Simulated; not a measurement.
# Collinear magnetic orders of Mn6PtRh, part 2 of 2

Wanted: the moments of Mn6PtRh and the energy of each order that was tried.

Plane-wave spin-polarised DFT; first run at PBEsol; each input names its own settings.

So far, largest site moment (μB): step 2 (run 1 (ferro ++++++)) 3.16; step 3 (order 2, typed as ferri +−++++) 3.30; step 4 (order 3, typed as antiferro +++−−−) 3.34; step 5 (run 4 (antiferro +−++−−)) 3.20; step 6 (run 5 (antiferro +−+−+−)) 3.38.

In doubt: couplings from runs with rigid moments are approximate, which bears on exchange couplings and what follows from them.

### 7. Run 6 (antiferro q=(0,1/2,1/2) +−+−+−+−−++−)

Level of this step: PBEsol; plane-wave spin-polarised DFT, collinear, default PAW files, self-consistent single point.

Wavevectors q are in fractions of the reciprocal vectors of the first cell as typed.

The cell is doubled to 16 atoms to hold this order.

The input, input.yaml:

```yaml
crystal:
  lattice:
    - [3.85481719, 0.0, 0.0]
    - [0.0, 7.70963438, 0.0]
    - [0.0, 3.85481719, 7.66011398]
  atoms:
    - { symbol: Mn, position: [0.5, 0.25, 0.0], spin: 3.5 }
    - { symbol: Mn, position: [0.5, 0.75, 0.0], spin: -3.5 }
    - { symbol: Mn, position: [0.5, 0.0, 0.5], spin: 3.5 }
    - { symbol: Mn, position: [0.5, 0.5, 0.5], spin: -3.5 }
    - { symbol: Mn, position: [0.5, 0.873474175, 0.25305165], spin: 3.5 }
    - { symbol: Mn, position: [0.5, 0.373474175, 0.25305165], spin: -3.5 }
    - { symbol: Mn, position: [0.5, 0.626525825, 0.74694835], spin: 3.5 }
    - { symbol: Mn, position: [0.5, 0.126525825, 0.74694835], spin: -3.5 }
    - { symbol: Mn, position: [0.0, 0.123474175, 0.25305165], spin: -3.5 }
    - { symbol: Mn, position: [0.0, 0.623474175, 0.25305165], spin: 3.5 }
    - { symbol: Mn, position: [0.0, 0.876525825, 0.74694835], spin: 3.5 }
    - { symbol: Mn, position: [0.0, 0.376525825, 0.74694835], spin: -3.5 }
    - { symbol: Rh, position: [0.0, 0.75, 0.5] }
    - { symbol: Rh, position: [0.0, 0.25, 0.5] }
    - { symbol: Pt, position: [0.0, 0.0, 0.0] }
    - { symbol: Pt, position: [0.0, 0.5, 0.0] }
magnetization:
  spin_polarized: true
kpoints:
  mp_grid: { grid: [11, 7, 6] }
hamiltonian:
  xc: pbesol
scf:
  occupations: { method: fermi_dirac, width: 0.05 }
  lower_state_search: "off"
checkpoint:
  write: ground.run
  compress: false
  write_wavefunctions: false
  write_every: 100000
```

On the command line:

```
$ dft run input.yaml --threads 4 --pin off --max-ram 8192MiB --backend cpu --events-out ev --progress --plain --runs-dir out
```

Numbers of over 12 decimals in the logs are rounded to 6 here.

The program printed:

```text
[...]
Crystal: 16 atoms, lattice volume = 227.653 Å³
Basis set: ecut = 420 eV, 4513 PW (Γ)
Bands: 176, of which v1, the nominal top of the filled ones, is band 125 counted from 1 (124 counted from 0)
Symmetry: 2 space group operations
[...]
k-points: 132 of 462 (time reversal used)
[...]
Starting moments: Σ|m| = 42 μB on 12 of 16 sites
[...]
Free energy (F): -83869.433963 eV
[...]
Internal energy: -83869.312572 eV  (E = F + TS)
E sigma→0 (E₀):  -83869.373267 eV
Entropy (-TS):   -0.121391 eV (-7.587 meV/atom)
Fermi energy:    16.980911 eV
[...]
[key lines of the parts left out:]
SCF converged after 22 iterations
Magnetization: 0.0000 μB (125.0000 up, 125.0000 down)
```

Wall time 4.4 min (4 threads of Arm Neoverse V2, shared host); peak memory 5.4 GiB; 18 min of CPU time.

The run ends antiferromagnetic, with moments up to 3.32 μB, 252 meV an atom below the first run in free energy.

### 8. Ranking

Lowest of the starts tried; no proof of the ground state. Ranking, by row:

```
                         typed order        final state  order kept  energy over the lowest (meV an atom)  energy (meV a magnetic atom)  largest moment (μB)  net moment (μB a cell)  atoms
                    antiferro +++---      ferrimagnetic         yes                                     0                             0                3.337                   0.685      8
                    antiferro +-++--  antiferromagnetic         yes                                 7.814                         10.42                3.199                   0.181      8
antiferro q=(0,1/2,1/2) +-+-+-+--++-  antiferromagnetic         yes                                 42.81                         57.08                 3.32                       0     16
                    antiferro +-+-+-  antiferromagnetic         yes                                 97.73                         130.3                3.382                    0.03      8
                        ferri +-++++      ferrimagnetic         yes                                 130.2                         173.6                3.298                   13.36      8
                        ferro ++++++      ferromagnetic         yes                                 294.7                         392.9                3.157                   19.24      8
```

### 9. Check by the couplings

Couplings from a run on the lowest state (rigid moments), for some of the shells:

```
 pair  distance (Å)  mean J (meV)  range within the shell (meV)
Mn–Mn          2.70         -25.4                            19
Mn–Mn          2.73         -25.1                            26
Mn–Mn          3.78          4.49                           5.2
Mn–Mn          3.83         -1.84                           1.5
Mn–Mn          3.85          1.27                            14
Mn–Mn          3.88          6.99                           3.7
Mn–Mn          4.66         -6.06                          0.34
Mn–Mn          4.71         -6.24                           1.8
Mn–Mn          4.73         -4.64                           4.5
Mn–Mn          4.74         -4.28                           1.2
Mn–Mn          5.43          2.26                           7.8
Mn–Mn          5.45         0.680                           9.5
Mn–Mn          5.47         -2.58                           7.6
```

With E = −Σ J e·e over ordered pairs, summed pair by pair out to 6.69 Å, the orders cost (meV a magnetic atom):

```
                         typed order  self-consistent  from the couplings
                    antiferro +++---              0.0                 0.0
                    antiferro +-++--             10.4               -33.8
antiferro q=(0,1/2,1/2) +-+-+-+--++-             57.1                34.1
                    antiferro +-+-+-            130.3               103.2
                        ferri +-++++            173.6               141.8
                        ferro ++++++            392.9               333.1
```

### 10. What came out

```
lowest state found                : ferrimagnetic (typed antiferro +++−−−)
largest site moment in that state : 3.34 μB
net moment a cell in that state   : 0.68 μB
next state                        : antiferromagnetic, 10.4 meV a magnetic atom higher
```

In words: Of the runs that finished, the ferrimagnetic state from the start «antiferro +++−−−» lies lowest, with moments up to 3.34 μB, 10 meV a magnetic atom below the next, an antiferromagnetic state. A coupling run on the lowest state with moments reads a negative rotation (-1221 meV a cell at q = (0.00, 0.00, -0.50) of its cell, a point of a coarse mesh), so another order, collinear or not, may lie lower; for orders in the ranking the self-consistent energies outweigh this reading. The couplings rank the orders otherwise than the self-consistent runs; why was not tested.

What this leaves open: The k meshes of the cells are not all equivalent, which blurs small differences. Only free energies at a smearing of 0.05 eV are compared; with states at the Fermi level the differences shift at zero width. Only the starts of this study were tried, which is no proof of the ground state: further patterns and wavevectors are not in the ranking. The cell is a computed entry of a database, at its computed volume; whether it is the phase that this substance takes at low temperature was not checked, so the results belong to this structure alone. The program's own search for lower states was off in the run that this rests on.

[Logs and program files are shortened in this print: banners, set-up blocks, solver, clock and traceback lines can be left out without a mark of their own.]

[Logs are printed without paths, hosts, clocks, repeated set-up lines and the standing remarks that a program may print on its own settings, such as how far it seeks lower states.]

[Hosts, paths, dates, database ids (printed as entryN), source tags and the programs' standing remarks are cut or masked in the printed files.]

[Where a cell is said to come from a database of computed structures, the database is the Materials Project.]
